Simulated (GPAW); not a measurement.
# LiMnO2 (C2/m): the O K absorption edge, part 2 of 3

What does one-electron theory with a core hole give for the O K edge of LiMnO2 (C2/m)?

GPAW 26.7.0; X-ray absorption from dipole matrix elements to empty bands, plane-wave PAW LDA+U.

So far. Step 2 (The field without a hole): The mesh shows a gap of 2.18 eV, so the hole is first treated in a charged cell, without the excited electron.

### 4. Spectrum with FCH, O atom 3

The holes are 5.0 Å apart. In GPAW the data set carries the hole's charge, so charge=0 means a charged cell and charge=-1 a neutral one. The excited electron is left out and a uniform background balances the charge. After the field has converged, empty bands are computed with the density fixed and the dipole matrix elements are summed.

The absorber has 2 Mn at 1.92 Å, 2 Li at 2.09 Å, 1 Li at 2.26 Å and 1 Mn at 2.33 Å (distorted octahedral, site symmetry m).

File xas.py:

```python
import numpy as np
from ase import Atoms
from ase.parallel import parprint, paropen
from gpaw import GPAW, PW, FermiDirac, Mixer, MixerDif, setup_paths
from gpaw.test import gen
setup_paths.insert(0, '.')
gen('O', name='fch1s', xcname='LDA', corehole=(1, 0, 1), write_xml=True)
from gpaw.mpi import world
world.barrier()

atoms = Atoms('Mn4O8Li4',
    cell=[[-0.35268205, -1.40493724, -4.80625565],
     [-5.4407413, 0, 0],
     [0, 5.61974898, 0]],
    scaled_positions=[[0, 0, 0],
     [0, 0, 0.5],
     [0, 0.5, 0.75],
     [0, 0.5, 0.25],
     [0.23376538, 0.10948977, 0.80844134],
     [0.23376538, 0.10948977, 0.30844134],
     [0.23376538, 0.60948977, 0.55844134],
     [0.23376538, 0.60948977, 0.05844134],
     [0.76623462, 0.39051023, 0.94155866],
     [0.76623462, 0.39051023, 0.44155866],
     [0.76623462, 0.89051023, 0.69155866],
     [0.76623462, 0.89051023, 0.19155865],
     [0.5, 0.75, 0.875],
     [0.5, 0.75, 0.375],
     [0.5, 0.25, 0.625],
     [0.5, 0.25, 0.125]],
    magmoms=[4.0, 4.0, -4.0, -4.0, 0.0, 0.0, 0.0, 0.0, 0.0, 0.0, 0.0, 0.0, 0.0, 0.0, 0.0, 0.0],
    pbc=True)
atoms.calc = calc = GPAW(legacy_gpaw=True, mode=PW(500, force_complex_dtype=True), xc='LDA', setups={'Mn': ':d,3.9', 4: 'fch1s'},
    kpts={'size': (3, 2, 2), 'gamma': True}, occupations=FermiDirac(0.02),
    charge=0, mixer=MixerDif(0.05, 8, 50), maxiter=150,
    convergence={'density': 0.0001, 'eigenstates': 1e-6}, txt='scf.txt')
energy = atoms.get_potential_energy() + calc.get_reference_energy()
ef = calc.get_fermi_level()
out = dict(energy=energy, fermi=ef, forces=atoms.get_forces().tolist(), magmoms=atoms.get_magnetic_moments().tolist())
parprint(f'all-electron energy {energy:.4f} eV, Fermi level {ef:.4f} eV')
ev = np.array([[calc.get_eigenvalues(k, s) for k in range(len(calc.get_ibz_k_points()))] for s in range(calc.get_number_of_spins())])
out['homo'], out['lumo'], out['counts'] = ev[ev < ef].max(), ev[ev > ef].min(), sorted(set((ev < ef).sum((0, 2)).tolist()))
out['filled'] = (ev[:, 0] < ef).sum(1).tolist()

from ase.units import Ha
from gpaw.xas import dipole_matrix_elements
nb = int(calc.get_number_of_electrons() / 2) + 110
top, nb = nb, nb + 8 + nb // 12
nscf = calc.fixed_density(kpts={'size': (3, 3, 3), 'gamma': True}, nbands=nb,
    convergence={'bands': top, 'eigenstates': 1e-5}, maxiter=60, txt='nscf.txt')
cell = atoms.cell.array
ops = [cell.T @ U.T @ np.linalg.inv(cell.T) for U in nscf.wfs.kd.symmetry.op_scc]
filled = [56, 56]  # bands filled in the ground state, by spin
E = np.arange(-6, 34, 0.1)
fwhm = np.interp(E, [4, 25], [0.9, 3.5])
Y, X, zero, highest = 0, 0, 1e9, 1e9
for spin in range(nscf.get_number_of_spins()):
    wfs = nscf.wfs
    A = dipole_matrix_elements(wfs.setups[4])
    eps = np.zeros((wfs.kd.nibzkpts, nb))
    d = np.zeros((3, A.shape[1], wfs.kd.nibzkpts, nb), complex)
    for kpt in wfs.kpt_u:
        if kpt.s == spin and 4 in kpt.P_ani:
            eps[kpt.k] = kpt.eps_n * Ha
            d[:, :, kpt.k] = (kpt.weight * wfs.nspins / 2) ** 0.5 * np.inner(A, kpt.P_ani[4])
    world.sum(eps)
    world.sum(d)
    T = np.einsum('amkn,bmkn->abkn', d, d.conj()).real
    T = sum(np.einsum('ai,ijkn,bj->abkn', R, T, R) for R in ops) / len(ops)
    empty = np.ones_like(eps, bool) & (np.arange(nb) >= filled[spin])
    zero, highest = min(zero, eps[empty].min()), min(highest, eps[:, top - 1].min())
    lines = [(eps, T, empty)] if spin == 0 else lines + [(eps, T, empty)]
for eps, T, empty in lines:
    f = np.einsum('aakn->akn', T).reshape(3, -1)
    x = eps.ravel() - zero
    w = np.interp(x, E, fwhm) / 2.35482
    g = np.exp(-0.5 * ((E[:, None] - x) / w) ** 2) / (w * (2 * np.pi) ** 0.5)
    Y = Y + (f * empty.ravel()) @ g.T
    X = X + (f * ~empty.ravel()) @ g.T
out.update(E=E.round(2).tolist(), xas=Y.tolist(), xes=X.tolist(), zero=zero, valid=highest - zero, nk=len(eps), nb=nb)
for i in range(0, len(E), 10):
    parprint(f'{E[i]:7.2f}', *(f'{v:10.3e}' for v in Y[:, i]))
import json
with paropen('out.json', 'w') as f:
    json.dump(out, f)
```

Launch:

```
$ OMP_NUM_THREADS=1 mpirun -n 2 gpaw python xas.py
```

Numbers of over 12 decimals in the logs are rounded to 6 here.

What it wrote:

```text
Input parameters:
  convergence: {density: 0.0001,
                eigenstates: 1e-06}
  kpts: {gamma: True,
         size: (3, 2, 2)}
  maxiter: 150
  mixer: {backend: pulay,
          beta: 0.05,
          method: difference,
          nmaxold: 8,
          weight: 50}
  mode: {ecut: 500.0,
         force_complex_dtype: True,
         name: pw}
  occupations: {fixmagmom: False,
                name: fermi-dirac,
                width: 0.02}
  setups: {4: fch1s,
           Mn: :d,3.9}

Initialize ...

[... PAW data sets ...]

Reference energy: -142292.920900  # eV

Spin-polarized calculation.
Initial magnetic moment: 0.000000

[... convergence settings ...]
Symmetries present (total): 1
  [... symmetry matrices ...]

12 k-points: 3 x 2 x 2 Monkhorst-Pack grid + [0.000000,1/4,1/4]
8 k-points in the irreducible part of the Brillouin zone
       k-points in crystal coordinates                weights
   0:     0.00000000    0.00000000    0.00000000          1/12
   1:     0.00000000    0.00000000    0.50000000          1/12
   2:     0.00000000    0.50000000    0.00000000          1/12
   3:     0.00000000    0.50000000    0.50000000          1/12
   4:     0.33333333    0.00000000    0.00000000          2/12
   5:     0.33333333    0.00000000    0.50000000          2/12
   6:     0.33333333    0.50000000    0.00000000          2/12
   7:     0.33333333    0.50000000    0.50000000          2/12

Wave functions: Plane wave expansion
  Cutoff energy: 500.000 eV
  Number of coefficients (min, max): 3715, 3748
  Pulay-stress correction: 0.000000 eV/Ang^3 (de/decut=0.000000)
  Using FFTW library
  Wavefunction extrapolation:
    Improved wavefunction reuse through dual PAW basis

Occupation numbers: Fermi-Dirac:
  width: 0.0200  # eV

Eigensolver
   Davidson(niter=2)

Densities:
  Coarse grid: 27*30*30 grid
  Fine grid: 54*60*60 grid
  Total Charge: 1.000000

Density mixing:
  Method: difference
  Backend: pulay
  Linear mixing parameter: 0.05
  old densities: 8
  Width of damping distribution: 1.1
  Damping of long wavelength oscillations: 50

[... Hamiltonian set-up ...]
Number of atoms: 16
Number of atomic orbitals: 100
Number of bands in calculation: 72
Number of valence electrons: 112
Bands to converge: occupied

... initialized

Initializing position-dependent things.

Density initialized from atomic densities
Creating initial wave functions:
  72 bands from LCAO basis set

               Mn    Mn
              Mn    O
            LO     Mn
           O     LiO
          Li    O
         O      Li
       O      O

Atomic positions and initial magnetic moments

Positions:
   0 Mn     0.000000    0.000000    0.000000    ( 0.0000,  0.0000,  4.0000)
   1 Mn     0.000000    2.809874    0.000000    ( 0.0000,  0.0000,  4.0000)
   2 Mn    -2.720371    4.214812    0.000000    ( 0.0000,  0.0000, -4.0000)
   3 Mn    -2.720371    1.404937    0.000000    ( 0.0000,  0.0000, -4.0000)
   4 O     -0.678150    4.214812   -1.123536    ( 0.0000,  0.0000,  0.0000)
   5 O     -0.678150    1.404937   -1.123536    ( 0.0000,  0.0000,  0.0000)
   6 O     -3.398521    2.809874   -1.123536    ( 0.0000,  0.0000,  0.0000)
[...]
13 Li    -4.256897    1.404937   -2.403128    ( 0.0000,  0.0000,  0.0000)
  14 Li    -1.536526    2.809874   -2.403128    ( 0.0000,  0.0000,  0.0000)
  15 Li    -1.536526    0.000000   -2.403128    ( 0.0000,  0.0000,  0.0000)

Unit cell:
           periodic     x           y           z      points  spacing
  1. axis:    yes   -0.352682   -1.404937   -4.806256    27     0.1780
  2. axis:    yes   -5.440741    0.000000    0.000000    30     0.1809
  3. axis:    yes    0.000000    5.619749    0.000000    30     0.1798

  Lengths:   5.019793   5.440741   5.619749
  Angles:   90.000000 106.253012  85.971178

Effective grid spacing dv^(1/3) = 0.1822

iter:   1  -159.941747                   -0.0000
[...]
iter:  24  -150.760411c  -5.96  -4.10c   +0.0000
iter:  25  -150.760415c  -6.76c -4.42c   -0.0000

Converged after 25 iterations.

Dipole moment: (0.066265, 0.477403, 0.337935) |e|*Ang

Total magnetic moment: (0.000000, 0.000000, -0.000000)
Local magnetic moments:
   0 Mn ( 0.000000,  0.000000,  3.748082)
   1 Mn ( 0.000000,  0.000000,  3.746654)
   2 Mn ( 0.000000,  0.000000, -3.724312)
   3 Mn ( 0.000000,  0.000000, -3.720466)
   4 O  ( 0.000000,  0.000000, -0.155689)
   5 O  ( 0.000000,  0.000000, -0.041251)
   6 O  ( 0.000000,  0.000000,  0.037709)
   7 O  ( 0.000000,  0.000000,  0.036981)
   8 O  ( 0.000000,  0.000000,  0.037019)
   9 O  ( 0.000000,  0.000000,  0.037749)
  10 O  ( 0.000000,  0.000000, -0.045132)
  11 O  ( 0.000000,  0.000000, -0.041758)
  12 Li ( 0.000000,  0.000000,  0.001337)
  13 Li ( 0.000000,  0.000000,  0.000150)
  14 Li ( 0.000000,  0.000000,  0.002277)
  15 Li ( 0.000000,  0.000000,  0.002639)

Energy contributions relative to reference atoms: (reference = -142292.920900)

Kinetic:       +100.569891
Potential:     -114.910561
External:        +0.000000
XC:            -136.668029
Entropy (-ST):   -0.000000
Local:           +0.248284
SIC:             +0.000000
--------------------------
Free energy:   -150.760415
Extrapolated:  -150.760415

Spin contamination: 8.454830 electrons
Showing only first 2 kpts
                      Up                     Down
 Kpt  Band  Eigenvalues  Occupancy  Eigenvalues  Occupancy
  0    54      4.19733    1.00000      4.09296    1.00000
  0    55      4.26836    1.00000      4.60055    1.00000
  0    56      6.62705    0.00000      7.46232    0.00000
  0    57      6.78502    0.00000      7.51526    0.00000

  1    54      4.07789    1.00000      4.09011    1.00000
  1    55      4.21879    1.00000      4.45476    1.00000
  1    56      6.25046    0.00000      7.13075    0.00000
  1    57      6.44237    0.00000      7.20059    0.00000

Fermi level: 5.57083

Gap: 1.477 eV
Transition (v -> c):
  (s=1, k=4, n=55, [0.33, 0.00, 0.00]) -> (s=0, k=5, n=56, [0.33, 0.00, 0.50])
Direct/indirect transitions are different
Direct gap: 1.613 eV
Transition at: (s=1->0, k=5, n=55, [0.33, 0.00, 0.50])

Forces in eV/Ang:
  0 Mn    0.86976    1.99409    1.45686
  1 Mn    0.81443   -1.99736    1.56772
  2 Mn   -1.08232   -0.05669    0.75915
  3 Mn   -0.08961    0.05611    0.10357
  4 O    -0.41040   -0.00825   -1.58392
  5 O     0.25863    0.01613    0.45250
  6 O    -0.19414    0.36748    0.20821
[...]
13 Li    0.17154   -0.01366    0.03082
 14 Li   -0.39783   -0.42040   -0.40305
 15 Li   -0.36519    0.41951   -0.44235
Scalar-relativistic atomic LDA calculation for O (Oxygen, Z=8)
Core hole in 1s state (1s occupation: 1.0)
300 radial gridpoints.
|------------------------------------------------|
|------------------------------------------------|
[... the atom generator's iteration count ...]

Energy contributions:
-------------------------
Kinetic:      +54.046737
XC:            -5.876031
Potential:   -102.458324
-------------------------
Total:        -54.287618

state      eigenvalue         ekin         rmax
-----------------------------------------------
1s^1.0 :   -21.731873    30.611423        0.127
2s^2.0 :    -1.594915     4.066245        0.801
2p^4.0 :    -1.067100     3.825706        0.682
-----------------------------------------------
(units: Bohr and Hartree)

Generating PAW setup
Kinetic energy of the core from tauc = 30.636371
Cutoffs:
rc(s)=1.300
rc(p)=1.130
rc(d)=1.170
rc(vbar)=1.300
rc(comp)=1.260
rc(nct)=1.300

Kinetic energy of the core states: 30.611423
Charge: 1.0
Core electrons: 1.0
Valence electrons: 6.0
Pseudo-core charge: 0.000198
Shape function alpha=6.299
Pseudo-electron charge 5.280306
state    eigenvalue         norm
--------------------------------
2s(2) :    -1.594915     1.065643
*s    :    -0.594915
2p(4) :    -1.067100     0.787205
*p    :    -0.067100
*d    :     0.000000
--------------------------------

Diagonalizing with gridspacing h=0.050

state   all-electron     PAW
-------------------------------
2s:      -1.594915    -1.596334
2p:      -1.067100    -1.073375
*d:                   -0.060686
*f:                   -0.013559
-------------------------------
all-electron energy -142443.6813 eV, Fermi level 5.5708 eV
  -6.00  2.863e-59  2.556e-60  5.784e-59
  -5.00  6.804e-43  8.717e-44  1.394e-42
  -4.00  1.753e-29  3.549e-30  3.686e-29
  -3.00  4.969e-19  1.757e-19  1.094e-18
  -2.00  1.596e-11  1.101e-11  3.792e-11
  -1.00  6.252e-07  9.299e-07  1.668e-06
  -0.00  3.853e-05  1.308e-04  1.159e-04
[...]
31.00  1.402e-04  1.895e-04  1.265e-04
  32.00  1.181e-04  1.695e-04  9.931e-05
  33.00  1.004e-04  1.343e-04  8.761e-05
```

Wall time 4.7 min (2 MPI ranks of Arm Neoverse V2, shared host); peak memory 0.63 GiB; 9.4 min of CPU time.

The O K spectrum, O atom 3, full core hole (charged cell) (energy from the lowest empty level; intensity scaled to a mean of 1 over the first 20 eV; polarised curves are means over the symmetry-equivalent atoms):

| E (eV) | isotropic | ε ∥ x | ε ∥ y | ε ∥ z |
| --- | --- | --- | --- | --- |
| -2.0 | 0.00 | 0.00 | 0.00 | 0.00 |
| -1.5 | 0.00 | 0.00 | 0.00 | 0.00 |
| -1.0 | 0.01 | 0.01 | 0.01 | 0.01 |
| -0.5 | 0.17 | 0.09 | 0.19 | 0.25 |
| 0.0 | 0.77 | 0.31 | 1.06 | 0.94 |
| 0.5 | 0.88 | 0.31 | 1.50 | 0.83 |
| 1.0 | 0.46 | 0.31 | 0.68 | 0.41 |
| 1.5 | 0.61 | 0.76 | 0.40 | 0.67 |
| 2.0 | 0.99 | 1.32 | 0.70 | 0.97 |
| 2.5 | 1.21 | 1.54 | 1.08 | 1.01 |
| 3.0 | 1.25 | 1.32 | 1.43 | 1.00 |
| 3.5 | 0.68 | 0.53 | 0.92 | 0.59 |
| 4.0 | 0.15 | 0.16 | 0.15 | 0.14 |
| 4.5 | 0.09 | 0.13 | 0.07 | 0.07 |
| 5.0 | 0.26 | 0.32 | 0.25 | 0.20 |
| 5.5 | 0.57 | 0.68 | 0.53 | 0.50 |
| 6.0 | 1.04 | 1.25 | 0.91 | 0.96 |
| 6.5 | 1.57 | 1.85 | 1.32 | 1.53 |
| 7.0 | 1.82 | 2.13 | 1.53 | 1.81 |
| 7.5 | 1.87 | 2.26 | 1.56 | 1.80 |
| 8.0 | 1.95 | 2.42 | 1.63 | 1.82 |
| 8.5 | 2.05 | 2.39 | 1.85 | 1.92 |
| 9.0 | 2.12 | 2.08 | 2.19 | 2.08 |
| 9.5 | 2.21 | 1.75 | 2.59 | 2.30 |
| 10.0 | 2.31 | 1.61 | 2.91 | 2.41 |
| 10.5 | 2.20 | 1.52 | 2.89 | 2.21 |
| 11.0 | 1.87 | 1.36 | 2.50 | 1.76 |
| 11.5 | 1.47 | 1.16 | 1.92 | 1.32 |
| 12.0 | 1.13 | 0.96 | 1.37 | 1.05 |
| 12.5 | 0.89 | 0.77 | 0.99 | 0.93 |
| 13.0 | 0.75 | 0.61 | 0.76 | 0.89 |
| 13.5 | 0.68 | 0.52 | 0.61 | 0.91 |
| 14.0 | 0.64 | 0.47 | 0.52 | 0.94 |
| 14.5 | 0.62 | 0.46 | 0.48 | 0.93 |
| 15.0 | 0.60 | 0.45 | 0.49 | 0.85 |
| 15.5 | 0.55 | 0.44 | 0.50 | 0.71 |
| 16.0 | 0.50 | 0.43 | 0.51 | 0.57 |
| 16.5 | 0.48 | 0.41 | 0.55 | 0.47 |
| 17.0 | 0.47 | 0.38 | 0.62 | 0.43 |
| 17.5 | 0.49 | 0.36 | 0.69 | 0.41 |
| 18.0 | 0.50 | 0.34 | 0.74 | 0.41 |
| 18.5 | 0.48 | 0.32 | 0.72 | 0.41 |
| 19.0 | 0.45 | 0.31 | 0.63 | 0.39 |
| 19.5 | 0.40 | 0.31 | 0.53 | 0.38 |
| 20.0 | 0.37 | 0.32 | 0.44 | 0.36 |
| 20.5 | 0.36 | 0.34 | 0.40 | 0.36 |
| 21.0 | 0.38 | 0.37 | 0.39 | 0.37 |
| 21.5 | 0.41 | 0.43 | 0.41 | 0.39 |
| 22.0 | 0.46 | 0.50 | 0.44 | 0.43 |
| 22.5 | 0.50 | 0.57 | 0.46 | 0.48 |
| 23.0 | 0.55 | 0.66 | 0.47 | 0.52 |
| 23.5 | 0.59 | 0.73 | 0.47 | 0.56 |
| 24.0 | 0.62 | 0.81 | 0.46 | 0.58 |
| 24.5 | 0.64 | 0.87 | 0.45 | 0.60 |
| 25.0 | 0.67 | 0.94 | 0.44 | 0.61 |
| 25.5 | 0.71 | 1.02 | 0.45 | 0.65 |
| 26.0 | 0.77 | 1.11 | 0.46 | 0.73 |
| 26.5 | 0.85 | 1.21 | 0.50 | 0.85 |
| 27.0 | 0.96 | 1.32 | 0.57 | 1.00 |
| 27.5 | 1.09 | 1.43 | 0.67 | 1.17 |
| 28.0 | 1.21 | 1.50 | 0.80 | 1.33 |
| 28.5 | 1.31 | 1.53 | 0.97 | 1.43 |
| 29.0 | 1.37 | 1.51 | 1.15 | 1.46 |
| 29.5 | 1.39 | 1.44 | 1.32 | 1.41 |
| 30.0 | 1.37 | 1.35 | 1.45 | 1.31 |
| 30.5 | 1.31 | 1.24 | 1.52 | 1.17 |
| 31.0 | 1.23 | 1.13 | 1.53 | 1.02 |
| 31.5 | 1.14 | 1.04 | 1.48 | 0.90 |
| 32.0 | 1.04 | 0.95 | 1.37 | 0.80 |

Main maxima below 24 eV (height): 0.3 eV (0.96), 2.8 eV (1.29) and 10.1 eV (2.31). A K edge sees empty p states; the first features are O p mixed into the empty d states of the Mn neighbours, and the broad ones above probably into the cations' higher empty bands.

The hole costs E(hole) − E(ground) = 518.86 eV, and the lowest empty level of the hole cell on the spectrum's mesh lies at 6.25 eV, which puts the zero at 525.11 eV. The functional and the charged cell's background leave an error in such absolute values: in the free atom LDA prices this hole 4.1 eV below PBE (computed apart), and PBE is itself good to a few eV.

### 5. Spectrum with HCH, O atom 3

The holes are 5.0 Å apart. The data set carries half a charge, which charge=0 leaves uncompensated but for the background. Half a hole is Slater's transition state, a compromise that weakens the attraction. After the field has converged, empty bands are computed with the density fixed and the dipole matrix elements are summed.

Changed against the first core-hole run: core hole from full to half.

xas.py, as its differences from that of step 4:

```diff
@@ -6,3 +6,3 @@
 setup_paths.insert(0, '.')
-gen('O', name='fch1s', xcname='LDA', corehole=(1, 0, 1), write_xml=True)
+gen('O', name='hch1s', xcname='LDA', corehole=(1, 0, 0.5), write_xml=True)
 from gpaw.mpi import world
@@ -32,3 +32,3 @@
     pbc=True)
-atoms.calc = calc = GPAW(legacy_gpaw=True, mode=PW(500, force_complex_dtype=True), xc='LDA', setups={'Mn': ':d,3.9', 4: 'fch1s'},
+atoms.calc = calc = GPAW(legacy_gpaw=True, mode=PW(500, force_complex_dtype=True), xc='LDA', setups={'Mn': ':d,3.9', 4: 'hch1s'},
     kpts={'size': (3, 2, 2), 'gamma': True}, occupations=FermiDirac(0.02),
```

What it wrote:

```text
Input parameters:
  convergence: {density: 0.0001,
                eigenstates: 1e-06}
  kpts: {gamma: True,
         size: (3, 2, 2)}
  maxiter: 150
  mixer: {backend: pulay,
          beta: 0.05,
          method: difference,
          nmaxold: 8,
          weight: 50}
  mode: {ecut: 500.0,
         force_complex_dtype: True,
         name: pw}
  occupations: {fixmagmom: False,
                name: fermi-dirac,
[...]
2s:      -1.207218    -1.208471
2p:      -0.667934    -0.672941
*d:                    0.000894
*f:                    0.033554
-------------------------------
all-electron energy -142708.1523 eV, Fermi level 5.8673 eV
  -6.00  4.374e-59  2.709e-60  8.200e-59
  -5.00  1.029e-42  1.103e-43  1.949e-42
  -4.00  2.614e-29  5.358e-30  5.046e-29
  -3.00  7.286e-19  3.078e-19  1.465e-18
[...]
32.00  1.436e-04  1.861e-04  1.142e-04
  33.00  1.203e-04  1.534e-04  9.892e-05
[key lines of the parts left out:]
Converged after 29 iterations.
Dipole moment: (-0.015537, 0.187575, 0.138714) |e|*Ang
Free energy:   -129.815881
Fermi level: 5.86727
```

It took 4.9 min on 2 MPI ranks; peak memory 0.63 GiB.

| E (eV) | first run | this run |
| --- | --- | --- |
| -2.0 | 0.00 | 0.00 |
| -1.0 | 0.01 | 0.01 |
| 0.0 | 0.77 | 0.96 |
| 1.0 | 0.46 | 0.54 |
| 2.0 | 0.99 | 1.15 |
| 3.0 | 1.25 | 1.25 |
| 4.0 | 0.15 | 0.09 |
| 5.0 | 0.26 | 0.30 |
| 6.0 | 1.04 | 0.91 |
| 7.0 | 1.82 | 1.45 |
| 8.0 | 1.95 | 1.62 |
| 9.0 | 2.12 | 1.86 |
| 10.0 | 2.31 | 2.33 |
| 11.0 | 1.87 | 2.15 |
| 12.0 | 1.13 | 1.35 |
| 13.0 | 0.75 | 0.89 |
| 14.0 | 0.64 | 0.73 |
| 15.0 | 0.60 | 0.63 |
| 16.0 | 0.50 | 0.51 |
| 17.0 | 0.47 | 0.49 |
| 18.0 | 0.50 | 0.50 |
| 19.0 | 0.45 | 0.43 |
| 20.0 | 0.37 | 0.36 |
| 21.0 | 0.38 | 0.36 |
| 22.0 | 0.46 | 0.42 |
| 23.0 | 0.55 | 0.49 |
| 24.0 | 0.62 | 0.52 |
| 25.0 | 0.67 | 0.55 |
| 26.0 | 0.77 | 0.63 |
| 27.0 | 0.96 | 0.80 |
| 28.0 | 1.21 | 1.02 |
| 29.0 | 1.37 | 1.19 |
| 30.0 | 1.37 | 1.22 |
| 31.0 | 1.23 | 1.13 |
| 32.0 | 1.04 | 0.98 |

The scaled spectrum changes by 14 % r.m.s. The highest intensity below 16 eV goes from 10.1 eV (2.31) to 10.3 eV (2.41).

[end of part 2 of 3]

[Banner, clock and machine lines of the logs are left out without a mark of their own.]

[Logs are printed without paths, hosts, clocks, repeated set-up lines and the standing remarks that a program may print on its own settings, such as how far it seeks lower states.]

[Hosts, paths, dates, database ids (printed as entryN), source tags and the programs' standing remarks are cut or masked in the printed files.]

[Lists of maxima count a maximum above −3 eV only where it reaches 4 % of the highest in the window and stands out from its surroundings by 2 % of it (1.5 % where it reaches 55 %); shoulders and weaker maxima are passed over, and of the rest the first, up to two pre-edge ones and the few strongest are named.]
